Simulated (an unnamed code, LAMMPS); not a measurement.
# Amorphous 35La2O3-65GeO2 (mol %) (96 atoms): where an added charge goes

Aim: add and remove one electron in amorphous 35La2O3-65GeO2 (mol %) (96 atoms), with atoms held and relaxed, and read trapping energy and localisation.

Main program and level: unnamed code; Kohn-Sham DFT, revPBE, PAW (set soft_1), plane waves.

**1. Set-up**

The cell holds 96 atoms: 18 La, 17 Ge and 61 O. Its edges and angles: a = 11.526 Å, b = 11.526 Å, c = 11.526 Å, α = 90.0°, β = 90.0°, γ = 90.0°. 96 atoms (18 Nd, 17 Ge, 61 O) placed at random at 5.25 g/cm³, melted at 5000 K for 10 ps at fixed volume with the Morse and Coulomb pair potential with partial charges (Pedone, Malavasi, Menziani, Cormack and Segre, J. Phys. Chem. B 110, 11780 (2006)). Quenched from 5000 K to 300 K at 50 K/ps and fixed volume, held 10 ps at zero pressure, then minimised at fixed cell. Then Nd was replaced by La and the cell scaled by 1.016 (the potential has no terms for the new elements, so the cell is a start for a DFT relaxation).

Limits known from the start: The quench rate of 50 K/ps is many orders above laboratory rates, so the cell is likely richer in defects and strain than a real sample. The starting topology of bonds comes from the classical model, and needn't be the one that DFT or experiment would give. Only the Γ point is sampled, in a cell whose shortest periodic width is 12 Å. The levels lack spin–orbit coupling, which is large for the heavy elements here.

**2. Single point at the start**

A single point comes first, to see the forces before anything moves.

Input file input.yaml:

```yaml
crystal:
  lattice:
    - [11.52624, 0.0, 0.0]
    - [0.0, 11.52624, 0.0]
    - [0.0, 0.0, 11.52624]
  atoms:
    - { symbol: La, position: [0.10092, 0.30978, 0.29894] }
    - { symbol: La, position: [0.77707, 0.93926, 0.49329] }
    - { symbol: La, position: [0.2404, 0.63378, 0.67327] }
    - { symbol: La, position: [0.61551, 0.53047, 0.90706] }
    - { symbol: La, position: [0.07159, 0.6613, 0.36334] }
    - { symbol: La, position: [0.59433, 0.96593, 0.21901] }
    - { symbol: La, position: [0.21822, 0.00758, 0.18895] }
    - { symbol: La, position: [0.43922, 0.79834, 0.9776] }
    - { symbol: La, position: [0.37325, 0.15046, 0.43669] }
    - { symbol: La, position: [0.60871, 0.05252, 0.81134] }
    - { symbol: La, position: [0.75, 0.81609, 0.96439] }
    - { symbol: La, position: [0.38882, 0.80385, 0.37277] }
    - { symbol: La, position: [0.59104, 0.74887, 0.63787] }
    - { symbol: La, position: [0.99696, 0.18228, 0.0208] }
    - { symbol: La, position: [0.8676, 0.48713, 0.1213] }
    - { symbol: La, position: [0.76738, 0.46643, 0.4701] }
    - { symbol: La, position: [0.58525, 0.58562, 0.19404] }
    - { symbol: La, position: [0.09483, 0.95959, 0.47798] }
    - { symbol: Ge, position: [0.83692, 0.32812, 0.76169] }
    - { symbol: Ge, position: [0.92419, 0.89598, 0.21815] }
    - { symbol: Ge, position: [0.33573, 0.90533, 0.6685] }
    - { symbol: Ge, position: [0.0716, 0.71385, 0.03531] }
    - { symbol: Ge, position: [0.07483, 0.36131, 0.6016] }
    - { symbol: Ge, position: [0.30332, 0.27745, 0.02551] }
    - { symbol: Ge, position: [0.91733, 0.0444, 0.76882] }
    - { symbol: Ge, position: [0.93667, 0.69288, 0.62398] }
    - { symbol: Ge, position: [0.51562, 0.43612, 0.63375] }
    - { symbol: Ge, position: [0.16563, 0.93206, 0.86822] }
    - { symbol: Ge, position: [0.78599, 0.19534, 0.27464] }
    - { symbol: Ge, position: [0.59593, 0.25415, 0.06128] }
    - { symbol: Ge, position: [0.2783, 0.187, 0.739] }
    - { symbol: Ge, position: [0.00982, 0.50331, 0.85858] }
    - { symbol: Ge, position: [0.66145, 0.21209, 0.52621] }
    - { symbol: Ge, position: [0.30294, 0.56094, 0.96228] }
    - { symbol: Ge, position: [0.35154, 0.4886, 0.4193] }
    - { symbol: O, position: [0.40042, 0.01007, 0.27522] }
    - { symbol: O, position: [0.28407, 0.2377, 0.88072] }
    - { symbol: O, position: [0.29402, 0.35364, 0.38269] }
    - { symbol: O, position: [0.81256, 0.78024, 0.62676] }
    - { symbol: O, position: [0.96732, 0.61805, 0.7524] }
    - { symbol: O, position: [0.91155, 0.59691, 0.51054] }
    - { symbol: O, position: [0.16778, 0.2552, 0.66001] }
    - { symbol: O, position: [0.16046, 0.11892, 0.35959] }
    - { symbol: O, position: [0.97639, 0.38816, 0.71885] }
    - { symbol: O, position: [0.78862, 0.88844, 0.15277] }
    - { symbol: O, position: [0.95457, 0.01425, 0.62707] }
    - { symbol: O, position: [0.64463, 0.20783, 0.92821] }
    - { symbol: O, position: [0.06783, 0.82435, 0.9323] }
    - { symbol: O, position: [0.60116, 0.83952, 0.44698] }
    - { symbol: O, position: [0.67007, 0.17708, 0.1731] }
    - { symbol: O, position: [0.58092, 0.11929, 0.42806] }
    - { symbol: O, position: [0.93621, 0.86064, 0.36579] }
    - { symbol: O, position: [0.21596, 0.6685, 0.03864] }
    - { symbol: O, position: [0.28671, 0.42494, 0.02962] }
    - { symbol: O, position: [0.29211, 0.97797, 0.54246] }
    - { symbol: O, position: [0.87905, 0.18856, 0.80388] }
    - { symbol: O, position: [0.75806, 0.5259, 0.28522] }
    - { symbol: O, position: [0.25347, 0.03835, 0.76545] }
    - { symbol: O, position: [0.98965, 0.37471, 0.95045] }
    - { symbol: O, position: [0.61261, 0.72942, 0.83976] }
    - { symbol: O, position: [0.50682, 0.41674, 0.77978] }
    - { symbol: O, position: [0.22755, 0.83532, 0.75941] }
    - { symbol: O, position: [0.44985, 0.58597, 0.03007] }
    - { symbol: O, position: [0.62014, 0.54668, 0.60938] }
    - { symbol: O, position: [0.98654, 0.60024, 0.98383] }
    - { symbol: O, position: [0.00573, 0.0072, 0.15066] }
    - { symbol: O, position: [0.72979, 0.63545, 0.0484] }
    - { symbol: O, position: [0.81017, 0.9626, 0.83507] }
    - { symbol: O, position: [0.89672, 0.26022, 0.19306] }
    - { symbol: O, position: [0.6968, 0.0923, 0.62093] }
    - { symbol: O, position: [0.19149, 0.20946, 0.10422] }
    - { symbol: O, position: [0.18868, 0.8497, 0.32111] }
    - { symbol: O, position: [0.0646, 0.76088, 0.57476] }
    - { symbol: O, position: [0.04492, 0.03661, 0.85849] }
    - { symbol: O, position: [0.0411, 0.49763, 0.24176] }
    - { symbol: O, position: [0.38871, 0.49123, 0.57053] }
    - { symbol: O, position: [0.46998, 0.92737, 0.73474] }
    - { symbol: O, position: [0.16425, 0.52074, 0.85016] }
    [... 12 atom lines left out ...]
    - { symbol: O, position: [0.14216, 0.48982, 0.57268] }
    - { symbol: O, position: [0.2609, 0.94079, 0.99012] }
    - { symbol: O, position: [0.35831, 0.64119, 0.84137] }
    - { symbol: O, position: [0.57764, 0.94863, 0.99729] }
    - { symbol: O, position: [0.27235, 0.61333, 0.38993] }
    - { symbol: O, position: [0.7871, 0.4414, 0.84336] }
kpoints:
  mp_grid: { grid: [1, 1, 1] }
hamiltonian:
  xc: revpbe
  pseudopotentials: { kind: paw, paw: { folder: soft_1 } }
scf:
  occupations: { method: fixed }
output:
  forces: true
```

Started as:

```
$ dft run input.yaml --threads 4 --pin off --max-ram 8192MiB --backend cpu --events-out ev --progress --plain --runs-dir out
```

Numbers of over 12 decimals in the logs are rounded to 6 here.

Output:

```text
Engine: dft, x86_64-unknown-linux-gnu
Pseudopotentials: kind: paw
Pseudopotential: La, paw, valence charge 11, recommended cutoff 420 eV (normal), soft_1/La.paw
Pseudopotential: Ge, paw, valence charge 14, recommended cutoff 420 eV (normal), soft_1/Ge.paw
Pseudopotential: O, paw, valence charge 6, recommended cutoff 420 eV (normal), soft_1/O.paw
[... 5 lines on functional and potentials left out ...]
Crystal: 96 atoms, lattice volume = 1531.309 Å³
Basis set: ecut = 420 eV, 29855 PW (Γ), exchange–correlation on 160×160×160 points (8 copies of the dense FFT grid, shifted against one another)
Bands: 497, of which v1, the nominal top of the filled ones, is band 401 counted from 1 (400 counted from 0)
Symmetry: 1 space group operations
Space group: P1 (ITA 1), of the structure as read, at distance tolerance 1.2e-4 Å
k-points: 1
[... 10 lines on functional and potentials left out ...]
Initial density: superposition of atomic densities (chi_scale 0.1, normalization cell, long waves 32 % of neutral atoms (reshape's long-wave potential 1.32 eV rms, cloud 2.73 Å wide))
Initial wavefunctions: pseudopotential atomic-orbital guess
Functional: x = revpbe(κ = 1.245, μ = 0.219515), c = pbe(β = 0.066725)
SCF iter   1: F=—  HF=-220588.609525 eV  |F-HF|=—  |Δ(HF+E_count)|=         —  Δρ=4.26e-1  dr2=8.10e3  ethr=3.10e-3  ⟨swp⟩=3.0  Hψ=1648  notcnv=0  defer=69
preconditioner: auto → Resta (q_TF=auto, 2.449 Å⁻¹)  ε∞=5.6  [insulator: Δε(μ)=0.005 eV  Ē_g=12.193 eV  n_scr=388 (ndim 8)  ℏωp=26.3 eV  f_vac=0.023  ε∞_Penn≈5.6]
SCF iter   2: F=—  HF=-221346.888299 eV  |F-HF|=—  |Δ(HF+E_count)|=    7.58e2  Δρ=4.75e-1  dr2=1.12e4  ethr=3.10e-3  ⟨swp⟩=29.0  Hψ=7743  notcnv=0  defer=94
SCF iter   3: F=—  HF=-220762.428575 eV  |F-HF|=—  |Δ(HF+E_count)|=    5.84e2  Δρ=1.90e-1  dr2=6.41e2  ethr=3.10e-3  ⟨swp⟩=14.0  Hψ=3747  notcnv=0  defer=92
SCF iter   4: F=—  HF=-220631.796826 eV  |F-HF|=—  |Δ(HF+E_count)|=    1.31e2  Δρ=1.31e-1  dr2=3.13e2  ethr=3.10e-3  ⟨swp⟩=5.0  Hψ=901  notcnv=0  defer=91
SCF iter   5: F=—  HF=-220509.410815 eV  |F-HF|=—  |Δ(HF+E_count)|=    1.22e2  Δρ=1.15e-1  dr2=5.26e2  ethr=3.10e-3  ⟨swp⟩=6.0  Hψ=1615  notcnv=0  defer=89
SCF iter   6: F=—  HF=-220555.005587 eV  |F-HF|=—  |Δ(HF+E_count)|=    4.56e1  Δρ=3.02e-1  dr2=2.69e3  ethr=3.10e-3  ⟨swp⟩=5.0  Hψ=1130  notcnv=0  defer=93  recentre
SCF iter   7: F=—  HF=-220496.800727 eV  |F-HF|=—  |Δ(HF+E_count)|=    5.82e1  Δρ=5.08e-2  dr2=4.72e1  ethr=3.10e-3  ⟨swp⟩=7.0  Hψ=1686  notcnv=0  defer=94
SCF iter   8: F=—  HF=-220491.121665 eV  |F-HF|=—  |Δ(HF+E_count)|=    5.68e0  Δρ=2.90e-2  dr2=2.08e1  ethr=3.10e-3  ⟨swp⟩=5.0  Hψ=722  notcnv=0  defer=95
SCF iter   9: F=—  HF=-220486.419566 eV  |F-HF|=—  |Δ(HF+E_count)|=    4.70e0  Δρ=1.50e-2  dr2=6.36e0  ethr=2.60e-3  ⟨swp⟩=5.0  Hψ=947  notcnv=0  defer=95
SCF iter  10: F=—  HF=-220485.019124 eV  |F-HF|=—  |Δ(HF+E_count)|=    1.40e0  Δρ=7.28e-3  dr2=1.44e0  ethr=7.93e-4  ⟨swp⟩=6.0  Hψ=966  notcnv=0  defer=94
[...]
SCF iter  14: F=—  HF=-220484.696580 eV  |F-HF|=—  |Δ(HF+E_count)|=   1.52e-1  Δρ=1.29e-3  dr2=3.91e-2  ethr=5.84e-5  ⟨swp⟩=9.0  Hψ=829  notcnv=0  defer=93
SCF iter  15: F=—  HF=-220484.691603 eV  |F-HF|=—  |Δ(HF+E_count)|=   4.98e-3  Δρ=8.08e-4  dr2=1.12e-2  ethr=4.88e-6  ⟨swp⟩=10.0  Hψ=825  notcnv=0  defer=94
SCF iter  16: F=—  HF=-220484.690123 eV  |F-HF|=—  |Δ(HF+E_count)|=   1.48e-3  Δρ=3.27e-4  dr2=1.78e-3  ethr=1.40e-6  ⟨swp⟩=4.0  Hψ=794  notcnv=0  defer=94
SCF iter  17: F=—  HF=-220484.689966 eV  |F-HF|=—  |Δ(HF+E_count)|=   1.57e-4  Δρ=1.48e-4  dr2=3.79e-4  ethr=2.22e-7  ⟨swp⟩=5.0  Hψ=811  notcnv=0  defer=94
SCF iter  18: F=—  HF=-220484.689976 eV  |F-HF|=—  |Δ(HF+E_count)|=   1.00e-5  Δρ=8.34e-5  dr2=1.15e-4  ethr=4.72e-8  ⟨swp⟩=2.0  Hψ=793  notcnv=0  defer=94
SCF iter  19: F=—  HF=-220484.690010 eV  |F-HF|=—  |Δ(HF+E_count)|=   3.41e-5  Δρ=2.78e-5  dr2=1.50e-5  ethr=1.43e-8  ⟨swp⟩=2.0  Hψ=665  notcnv=0  defer=94
SCF iter  20: F=—  HF=-220484.689877 eV  |F-HF|=—  |Δ(HF+E_count)|=   1.33e-4  Δρ=1.70e-5  dr2=4.92e-6  ethr=1.87e-9  ⟨swp⟩=2.0  Hψ=805  notcnv=0  defer=94
SCF iter  21: F=—  HF=-220484.689879 eV  |F-HF|=—  |Δ(HF+E_count)|=   2.77e-6  Δρ=9.90e-6  dr2=1.53e-6  ethr=6.14e-10  ⟨swp⟩=2.0  Hψ=723  notcnv=0  defer=94
SCF iter  22: F=—  HF=-220484.689880 eV  |F-HF|=—  |Δ(HF+E_count)|=   6.35e-7  Δρ=4.40e-6  dr2=4.40e-7  ethr=1.91e-10  ⟨swp⟩=2.0  Hψ=685  notcnv=0  defer=94
SCF iter  23: F=-220484.689881 eV  HF=-220484.689880 eV  |F-HF|=4.71e-8  |Δ(HF+E_count)|=   3.80e-7  Δρ=1.39e-6  dr2=4.99e-8  ethr=1.25e-11  ⟨swp⟩=4.0  Hψ=2128  notcnv=0
SCF 1 converged in 23 iterations: F = -220484.689881 eV  dr2 = 4.99e-8
  greatest PAW one-centre occupation: 0.999 electrons in one spin orbital (limit 2), on the Ge atom at site 27 (counted from 0), in its partial waves of l = 2
SCF converged after 23 iterations
Free energy (F): -220484.689881 eV
Harris-Foulkes:  -220484.689880 eV  (|F-HF|=4.71e-8)
Internal energy: -220484.689881 eV  (E = F + TS)
E sigma→0 (E₀):  -220484.689881 eV
Fermi energy:    6.946065 eV
--- Per-component energies (eV) ---
  E_band       = -4204.944739
  E_kinetic    = 15244.986443
  E_local      = -81179.879704  (includes V_loc(G=0)·N_el)
  E_nonlocal   = 8557.073154
  E_hartree    = 35787.070193
  E_xc         = -8166.458144
  E_vxc        = -9282.656224  (∫ρ·V_xc dr)
  E_paw        = -142055.397998  (= ΣΔE_a)
  E_vpaw       = -9118.662791  (= ΣTr[D̂ρ^β])
  E_aug_tail   = 0.046640  (compensation charges beyond the density's cutoff)
  E_ewald      = -48668.252030
  E_core_change = -3.878434  (= ΣΔE_core)
  E_smearing   = -0.000000  (= −TS)
  E_closure    = 0.000000  (closes the sum)
  Σ components = -220484.689881   (vs F -220484.689881, Δ=0.00e0)
--- Forces (eV/Å), atoms counted from 1 ---
  atom   1  La     0.20413152     0.75507358     1.38212483
  atom   2  La    -0.63420930     0.68130949     0.10402567
  atom   3  La    -0.89494239    -1.00068901     0.48554429
  atom   4  La    -0.58332471    -1.28455870    -1.81019537
  atom   5  La    -0.14526165    -0.77742855    -0.03899233
  atom   6  La     0.23838342     0.46161677     0.09578272
  atom   7  La     0.01161640    -0.63479790    -0.46353493
  atom   8  La    -1.05857247     0.15996080    -0.43387001
  atom   9  La     0.81002820     0.73697699     1.28031847
  atom  10  La    -0.22729304     1.37745865    -0.10319403
  atom  11  La     1.06101997    -0.29583907    -0.12326269
  atom  12  La    -0.30582715    -0.39365853     0.48214574
  atom  13  La    -0.26800000    -0.63998265    -0.08164714
  atom  14  La    -0.32524364     0.42645380    -1.25494571
[...]
atom  95  O     -1.08614886     1.56832048     0.02553640
  atom  96  O      0.13567587     0.46995811     0.85660048
  max |Σ_I F_I| component: 4.66e-5 eV/Å
```

Wall time 47 s (4 threads of Intel Xeon Platinum 8488C (Sapphire Rapids), shared host); peak memory 2.4 GiB.

In the SCF lines HF is the Harris–Foulkes energy and dr2 the Hartree energy of the density residual, in eV; the loop may stop once dr2 is under the threshold and the program's other checks hold. Hψ counts applications of the Hamiltonian.

The r.m.s. force at the start is 0.71 eV/Å.

**3. Relaxation**

With the cell held, the atoms are moved downhill towards a nearby minimum.

Input file input.yaml:

```yaml
crystal:
  lattice:
    - [11.52624, 0.0, 0.0]
    - [0.0, 11.52624, 0.0]
    - [0.0, 0.0, 11.52624]
  atoms:
    [... the 96 atom lines of step 2 ...]
kpoints:
  mp_grid: { grid: [1, 1, 1] }
hamiltonian:
  xc: revpbe
  pseudopotentials: { kind: paw, paw: { folder: soft_1 } }
scf:
  occupations: { method: fixed }
output:
  forces: true
relax:
  f_tol: 0.05
  max_steps: 120
```

Output:

```text
[...]
Crystal: 96 atoms, lattice volume = 1531.309 Å³
Basis set: ecut = 420 eV, 29855 PW (Γ), exchange–correlation on 160×160×160 points (8 copies of the dense FFT grid, shifted against one another)
Bands: 497, of which v1, the nominal top of the filled ones, is band 401 counted from 1 (400 counted from 0)
Symmetry: 1 space group operations
[...]
k-points: 1
[...]
SCF iter   1: F=—  HF=-220588.609525 eV  |F-HF|=—  |Δ(HF+E_count)|=         —  Δρ=4.26e-1  dr2=8.10e3  ethr=3.10e-3  ⟨swp⟩=3.0  Hψ=1648  notcnv=0  defer=69
[...]
SCF iter  19: F=-220484.689873 eV  HF=-220484.689868 eV  |F-HF|=4.80e-6  |Δ(HF+E_count)|=   1.38e-5  Δρ=2.76e-5  dr2=1.51e-5  ethr=7.79e-9  ⟨swp⟩=4.0  Hψ=1967  notcnv=0
SCF 1 converged in 19 iterations: F = -220484.689873 eV  dr2 = 1.51e-5
[...]
relax step   1: F+E_penalty+E_count = -220484.68987289 eV  Δ(F+E_penalty+E_count) = +0.000e0 eV  max|allowed force component| = 1.810e0 eV/Å  Δτ_max = 0.0000 Å  (19 SCF iters, dr2 threshold 6.25e-5 eV, accepted)
[...]
relax step   2: F+E_penalty+E_count = -220487.27121850 eV  Δ(F+E_penalty+E_count) = -2.581e0 eV  max|allowed force component| = 1.692e0 eV/Å  Δτ_max = 0.1938 Å  (8 SCF iters, dr2 threshold 1.00e-4 eV, accepted)
[...]
relax step   3: F+E_penalty+E_count = -220488.60920963 eV  Δ(F+E_penalty+E_count) = -1.338e0 eV  max|allowed force component| = 7.558e-1 eV/Å  Δτ_max = 0.1286 Å  (7 SCF iters, dr2 threshold 1.00e-4 eV, accepted)
relax step   4: F+E_penalty+E_count = -220489.46407891 eV  Δ(F+E_penalty+E_count) = -8.549e-1 eV  max|allowed force component| = 3.541e-1 eV/Å  Δτ_max = 0.2000 Å  (8 SCF iters, dr2 threshold 1.00e-4 eV, accepted)
relax step   5: F+E_penalty+E_count = -220489.81158080 eV  Δ(F+E_penalty+E_count) = -3.475e-1 eV  max|allowed force component| = 2.647e-1 eV/Å  Δτ_max = 0.2000 Å  (8 SCF iters, dr2 threshold 2.50e-5 eV, accepted)
relax step   6: F+E_penalty+E_count = -220489.99535612 eV  Δ(F+E_penalty+E_count) = -1.838e-1 eV  max|allowed force component| = 2.944e-1 eV/Å  Δτ_max = 0.2000 Å  (9 SCF iters, dr2 threshold 1.54e-5 eV, accepted)
relax step   7: F+E_penalty+E_count = -220490.06530684 eV  Δ(F+E_penalty+E_count) = -6.995e-2 eV  max|allowed force component| = 2.317e-1 eV/Å  Δτ_max = 0.1135 Å  (6 SCF iters, dr2 threshold 4.84e-5 eV, accepted)
relax step   8: F+E_penalty+E_count = -220490.21070923 eV  Δ(F+E_penalty+E_count) = -1.454e-1 eV  max|allowed force component| = 2.310e-1 eV/Å  Δτ_max = 0.2000 Å  (8 SCF iters, dr2 threshold 3.32e-5 eV, accepted)
relax step   9: F+E_penalty+E_count = -220490.23780616 eV  Δ(F+E_penalty+E_count) = -2.710e-2 eV  max|allowed force component| = 3.784e-1 eV/Å  Δτ_max = 0.1639 Å  (7 SCF iters, dr2 threshold 3.30e-5 eV, accepted)
relax step  10: F+E_penalty+E_count = -220490.24717923 eV  Δ(F+E_penalty+E_count) = -9.373e-3 eV  max|allowed force component| = 2.729e-1 eV/Å  Δτ_max = 0.2000 Å  (8 SCF iters, dr2 threshold 1.00e-4 eV, accepted)
relax step  11: F+E_penalty+E_count = -220490.29467081 eV  Δ(F+E_penalty+E_count) = -4.749e-2 eV  max|allowed force component| = 1.379e-1 eV/Å  Δτ_max = 0.1121 Å  (7 SCF iters, dr2 threshold 3.87e-5 eV, accepted)
relax step  12: F+E_penalty+E_count = -220490.32150425 eV  Δ(F+E_penalty+E_count) = -2.683e-2 eV  max|allowed force component| = 8.297e-2 eV/Å  Δτ_max = 0.1060 Å  (8 SCF iters, dr2 threshold 4.86e-6 eV, accepted)
relax step  13: F+E_penalty+E_count = -220490.32871936 eV  Δ(F+E_penalty+E_count) = -7.215e-3 eV  max|allowed force component| = 6.315e-2 eV/Å  Δτ_max = 0.0487 Å  (9 SCF iters, accepted)
[...]
relax step  14: F+E_penalty+E_count = -220490.33116539 eV  Δ(F+E_penalty+E_count) = -2.446e-3 eV  max|allowed force component| = 2.951e-2 eV/Å  Δτ_max = 0.0259 Å  (9 SCF iters, accepted)
SCF converged after 9 iterations
Free energy (F): -220490.331165 eV
[...]
Internal energy: -220490.331165 eV  (E = F + TS)
E sigma→0 (E₀):  -220490.331165 eV
Fermi energy:    6.756995 eV
[...]
--- Forces (eV/Å), atoms counted from 1 ---
  atom   1  La     0.00658675     0.00318733    -0.00675238
  atom   2  La     0.00095170     0.00521881    -0.00062019
  atom   3  La     0.01168252     0.00924721     0.00102431
  atom   4  La     0.00071816     0.00523324    -0.00812632
  atom   5  La     0.00421455    -0.00166815    -0.00415488
  atom   6  La     0.00875576     0.00199326    -0.00718292
  atom   7  La     0.00154408     0.00189393     0.00517531
  atom   8  La     0.00742687    -0.00220098    -0.00364935
  atom   9  La    -0.00067232    -0.00465196    -0.00732122
  atom  10  La     0.00455819     0.00733453    -0.00101610
  atom  11  La    -0.02950614    -0.00099225    -0.00187073
  atom  12  La    -0.00218687     0.00741850     0.02292320
  atom  13  La    -0.00574567     0.00217435    -0.00866331
  atom  14  La     0.00179425     0.00027814     0.00372955
[...]
atom  95  O      0.00216555    -0.00488614     0.00080426
  atom  96  O      0.00105610     0.00601538    -0.00111360
  max |Σ_I F_I| component: 8.83e-5 eV/Å
--- Relaxed structure (14 steps of the walk, 14 accepted, 0 SCFs on fresh bases) ---
  F+E_penalty+E_count = -220490.33116539 eV   max|allowed force component| = 2.951e-2 eV/Å
  atoms:
    - { symbol: La, position: [0.132877, 0.333605, 0.317494] }
    - { symbol: La, position: [0.765183, 0.946551, 0.491244] }
    - { symbol: La, position: [0.210471, 0.622606, 0.667989] }
    - { symbol: La, position: [0.613034, 0.519853, 0.890598] }
[...]
- { symbol: O, position: [0.837457, 0.453516, 0.826561] }
```

Run time: 3 min. Hardware: 4 threads; peak memory 2.5 GiB; 11 min of CPU time.

The relaxation converged after 14 steps, 5.64 eV below its start, with a largest force component of 0.030 eV/Å.

(Continued in part 2 of 4.)

[Logs are printed without paths, hosts, clocks, repeated set-up lines and the standing remarks that a program may print on its own settings, such as how far it seeks lower states.]

[Hosts, paths, dates, database ids (printed as entryN), source tags and the programs' standing remarks are cut or masked in the printed files.]
